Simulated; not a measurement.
# N_C (0) in a 432-atom cell of C (Fd-3m), part 2 of 2

Wanted: the geometry of N_C at charge 0 in C (Fd-3m), and the states that it brings. We take a cell of 432 host atoms with 1 C taken out and 1 N put in.

Plane-wave PAW DFT, PBEsol; relaxation and single points of a defect supercell.

So far. Step 3 (Single point): The largest moments in the atoms' spheres: C188 0.27, N259 0.14, C116 0.01, C128 0.01, C118 0.01, C189 -0.01 μB.

## 4. Single point

Level of this step: plane-wave PAW DFT, PBEsol; single point of a supercell; PAW set soft_1.

The energy is taken again at one point at (¼, ¼, ¼), on the same structure. This run also reports how far each state near the gap is spread, and the spin density at the nuclei.

The sampling is now one point at (¼, ¼, ¼).

The input, q0_M1.quarter/input.yaml:

```yaml
crystal:
  checkpoint: "../q0_M1.relax.run"
  host: checkpoint
basis:
  ecutwfc: 420
  xc_grid: 2
hamiltonian:
  xc: pbesol
  pseudopotentials: { kind: paw, paw: { folder: soft_1 }, xc_functional: pbe }
kpoints:
  mp_grid: { grid: [1, 1, 1], shift: [0.25, 0.25, 0.25] }
magnetization:
  spin_polarized: true
  initial_magnetization: 1
  spin_locking: { lock_magnetization: hard }
scf:
  occupations: { method: fixed }
  max_iter: 60
output:
  forces: true
  charged_corrections:
    epsilon: 5.87
    static_epsilon: 5.87
    defect_position: [0.5, 0.5, 0.5]
  eigenvalues: true
  eigenstates: { localisation: true }
  efg: {}
checkpoint:
  read: "../q0_M1.relax.run"
  write: "../q0_M1.quarter.run"
  compress: false
  write_wavefunctions: false
  write_every: 100000
```

The run is started by

```console
> dft run input.yaml --threads 32 --pin off --max-ram 84787MiB --backend cuda --events-out ev --progress --plain --runs-dir out --max-vram 78GiB
```

Numbers of over 12 decimals in the logs are rounded to 6 here.

The program printed:

```text
[...]
GPU FFT provider: cuFFT
GPU libraries: cuBLAS 13.8.1, cuFFT 12.4.0, cuSOLVER 12.3.2
[...]
Crystal: 432 atoms, lattice volume = 2423.588 Å³
Basis set: ecut = 420 eV, 47447 PW (Γ), exchange–correlation on 216×216×216 points (8 copies of the dense FFT grid, shifted against one another)
Bands: 1297, of which v1, the nominal top of the filled ones, is band 865 counted from 1 (864 counted from 0)
Symmetry: 2 space group operations
[...]
k-points: 1
[...]
GPU buffer pool allocated for 1259712 grid points (all kernels)
[...]
SCF iter   5: F=-106688.052089 eV  HF=-106688.052089 eV  |Δ(HF+E_count)|=   4.11e-7  Δρ=1.42e-6 (↑1.42e-6 ↓1.42e-6)  dr2=9.89e-8  dr2_m=1.55e-9  M=1.000 μB ∫|m|=1.124 μB  Hψ=17192
SCF 1 converged in 5 iterations: F = -106688.052089 eV  dr2 = 9.89e-8
[...]
SCF converged after 5 iterations
Magnetization: 1.0000 μB (865.0000 up, 864.0000 down)
Absolute magnetization: 1.1249 μB (∫|ρ↑−ρ↓|, with the PAW one-centre terms)
[...]
Per-site moments (μB) at R_I (Å): [(5.061284313502909e-6, 0.634728), (3.0092888872717363e-5, 0.634728), (-1.2057484088082756e-7, 0.634660), [... 6 left out ...]
Free energy (F): -106688.052089 eV
[...]
Internal energy: -106688.052089 eV  (E = F + TS)
E sigma→0 (E₀):  -106688.052089 eV
Fermi energy:    16.010207 (↑ 16.010207, ↓ 13.453491) eV
[...]
--- Forces (eV/Å), atoms counted from 1 ---
  atom   1  C     -0.00350811    -0.00411685    -0.00411685
  atom   2  C      0.00406107     0.00399848     0.00399848
  [... 4 atoms left out ...]
  [... 426 more lines of this table ...]
  max |Σ_I F_I| component: 2.22e-5 eV/Å
--- PAW observables at the nuclei: V_zz in 10²¹ V/m², potentials from the cell's mean, atoms counted from 1 ---
  [...]
--- Band table (eV) ---
[...]
```

The job ended after 20 s (1 × NVIDIA GB200 with 32 threads of Arm Neoverse V2, shared host; peak memory 3.6 GiB).

Under PBEsol at one point at (¼, ¼, ¼) the largest force component on this structure is 0.05 eV/Å.

From eigenstates.tsv, first k-point; energies on the run's zero. The participation number counts the atoms that a state is spread over, of 432; bands count from 0.

```tsv
spin	band	energy (eV)	occupation	participation	largest share on	share
down	858	12.764	1.00	316.0	N259	0.01
down	859	12.845	1.00	422.4	C117	0.00
down	860	12.889	1.00	299.7	N259	0.03
down	861	13.165	1.00	427.9	N259	0.00
down	862	13.419	1.00	428.1	C117	0.00
down	863	13.454	1.00	390.4	N259	0.02
down	864	16.913	0.00	7.3	C188	0.34
down	865	17.677	0.00	401.5	N259	0.01
down	866	17.697	0.00	424.7	C260	0.00
down	867	17.714	0.00	408.4	C260	0.00
down	868	17.774	0.00	411.6	C318	0.00
up	859	12.843	1.00	422.1	C59	0.00
up	860	12.868	1.00	392.6	N259	0.01
up	861	13.162	1.00	427.7	C129	0.00
up	862	13.417	1.00	427.9	C117	0.00
up	863	13.442	1.00	416.4	N259	0.01
up	864	16.010	1.00	5.0	C188	0.40
up	865	17.668	0.00	387.5	N259	0.01
up	866	17.695	0.00	424.7	C260	0.00
up	867	17.708	0.00	413.0	C260	0.00
up	868	17.770	0.00	410.8	C318	0.00
up	869	17.774	0.00	413.8	C320	0.00
```

Under PBEsol at one point at (¼, ¼, ¼), the highest filled state is spin up, spread over 5 of 432 atoms, and the lowest empty one, 0.90 eV above it, is spin down, spread over 7 of 432 atoms.

The largest moments in the atoms' spheres: C188 0.27, N259 0.14, C128 0.01, C118 0.01, C116 0.01, C189 -0.01 μB.

Isotropic hyperfine couplings from the contact spin densities (Fermi contact term with core polarisation, no dipolar part), the largest:

```tsv
atom	isotope	distance from the centre (Å)	contact spin density (e/Å³)	A (MHz)
C188	13C	1.78	0.927	154.4
N259	14N	0.22	1.77	84.9
C118	13C	3.91	0.194	32.3
C128	13C	3.91	0.194	32.3
C116	13C	3.91	0.181	30.1
C189	13C	2.54	-0.102	-16.9
C199	13C	2.54	-0.102	-16.9
C187	13C	2.54	-0.100	-16.7
C119	13C	5.05	0.0829	13.8
C139	13C	5.05	0.0829	13.8
```

From the caveats of place-levels on the PBEsol run of this state at one point at (¼, ¼, ¼), each cut to its opening words:

- charge 0 (1 μB): flagged: stability check not made

## 5. Results

```
charge                                                                 : 0
total moment                                                           : 1.00 μB, locked in the input
energy gained in the first finished relaxation of this state as set up : 16.33 eV, from the randomly displaced start
largest displacement from the ideal sites                              : 0.24 Å
neighbours of N259                                                     : C 1.47, C 1.47, C 1.47, C 2.00, C 2.37, C 2.37, C 2.37 Å
move of N259 off its site                                              : 0.22 Å
largest moment in an atom's sphere                                     : 0.27 μB on C188, 1.8 Å from the centre
highest filled state at the first k-point                              : spin up, spread over 5 of 432 atoms
lowest empty state at the first k-point                                : 0.90 eV above it, spin down, spread over 7 of 432 atoms
largest moment in an atom's sphere                                     : 0.27 μB on C188, 1.8 Å from the centre
largest contact hyperfine coupling                                     : 154 MHz (13C, C188)
```

What this shows: At charge 0 the cell relaxes by 16.33 eV from its start (a figure that depends in part on that start) in its first finished relaxation; after the last one (PBEsol) atoms stand up to 0.24 Å from the ideal sites; at the first k-point the highest filled state is spread over 5 of 432 atoms and the lowest empty one lies 0.90 eV above it. place-levels (PBEsol) holds charge 0 at 1 μB, and puts (+1/0) at 2.79 eV above the valence top, with a gap of 4.03 eV. The energy fell by 16.332 eV from the randomly displaced start; against the sites as typed, C188 ends farthest off, by 0.24 Å. Limits: one k-point off the zone centre stands for the whole zone; PBEsol makes the gap too small and tends to spread out bound carriers.

[Logs are printed without paths, hosts, clocks, repeated set-up lines and the standing remarks that a program may print on its own settings, such as how far it seeks lower states.]

[Hosts, paths, dates, database ids (printed as entryN), source tags and the programs' standing remarks are cut or masked in the printed files.]

[A defect's name tells the site on which it was built; relaxed atoms can leave that site.]

[For some hosts the program warned that the k-mesh of the response run may be too coarse for force constants and the static dielectric constant; such warnings are not shown here.]
